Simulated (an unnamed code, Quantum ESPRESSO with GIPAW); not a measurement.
# Working through the 31P shielding tensor of KH2PO4

A GIPAW calculation (PBEsol, plane-wave PAW, Quantum ESPRESSO with GIPAW in a patched development version; no macroscopic shape term) gives this shielding tensor, in ppm and Cartesian axes, for one P site of KH2PO4 (atom 3; PO4, Q0; site symmetry 2):

```
    282.93      -22.17        0.00
      3.57      224.86        0.00
      0.00        0.00      285.21
```

The cell is the Fdd2 form of a database entry, atoms relaxed, static and at 0 K.

Shifts follow from reference lines fitted to measured solids with this functional and these files. 31P: δ = (270.4 − σ) / 1.153, zero at H3PO4 85%, fitted to 9 measured values, from AlPO4, BPO4, CaP2H6O9, CsH2PO4, GaPO4, Li3PO4, Na2PHO4 and NH4H2PO4, with a scatter of 1.1 ppm r.m.s., on σ without the shape term. Kinds of site that fitted badly were split off after the misses were seen, so the scatter is that of the points kept.

**Task.** Find the isotropic shielding, the principal values, span and skew, and the reduced anisotropy and asymmetry, and turn them into shifts.

1. The isotropic value is a third of the trace: (282.93 + 224.86 + 285.21) / 3 = 264.3 ppm.

2. Line positions depend to first order on the symmetric part alone, (σ + σᵀ)/2. The antisymmetric part, at most 12.9 ppm here, drops out. Less the isotropic value, the symmetric part is

```
     18.60       -9.30        0.00
     -9.30      -39.47        0.00
      0.00        0.00       20.88
```

3. For this traceless matrix D, let p = tr(D²)/6 = 418.8 and q = det(D)/2 = -8565. With φ = arccos(q / p^(3/2)) / 3 = 59.33°, the eigenvalues are 2√p cos(φ + 120°·m): 20.9, 20.0 and -40.9. So σ11 = 223.4, σ22 = 284.4 and σ33 = 285.2 ppm.

4. Span Ω = σ33 − σ11 = 61.8 ppm. Skew κ = 3(σ_iso − σ22)/Ω = -0.97.

5. In the Haeberlen order, zz is the value farthest from σ_iso (223.4), yy the nearest (284.4). The reduced anisotropy is σ_zz − σ_iso = -40.9 ppm and η = (σ_yy − σ_xx)/(σ_zz − σ_iso) = 0.02.

6. On the shift scale δ = (270.4 − σ) / 1.153: δ_iso = 5.3 ppm, δ11 = 40.8, δ22 = -12.1, δ33 = -12.8 ppm. From the shielding alone, a static powder pattern of a rigid site has its edges at δ11 and δ33 and its peak at δ22; dipolar coupling to nearby protons would widen it unless decoupled. The line's scatter, 1.1 ppm, is the least error to expect on δ_iso. The slope was fitted to isotropic values, so its use on principal values is an assumption.

Cost of the run (Quantum ESPRESSO's gipaw.x, NMR shieldings, PBEsol, KPH2O4, 16 atoms, k-mesh 3×3×3, cutoff 55 Ry): 6.3 min of wall time on 4 MPI ranks of Intel Xeon 6975P-C (Granite Rapids), shared host. The earlier runs whose files it reads are not counted.

[Banner, clock, file and message-heading lines were taken out of the pw.x and gipaw.x logs.]

[Logs are printed without paths, hosts, clocks, repeated set-up lines and the standing remarks that a program may print on its own settings, such as how far it seeks lower states.]

[Hosts, paths, dates, database ids (printed as entryN), source tags and the programs' standing remarks are cut or masked in the printed files.]

[This study's Quantum ESPRESSO runs used a patched development version (8.0dev).]
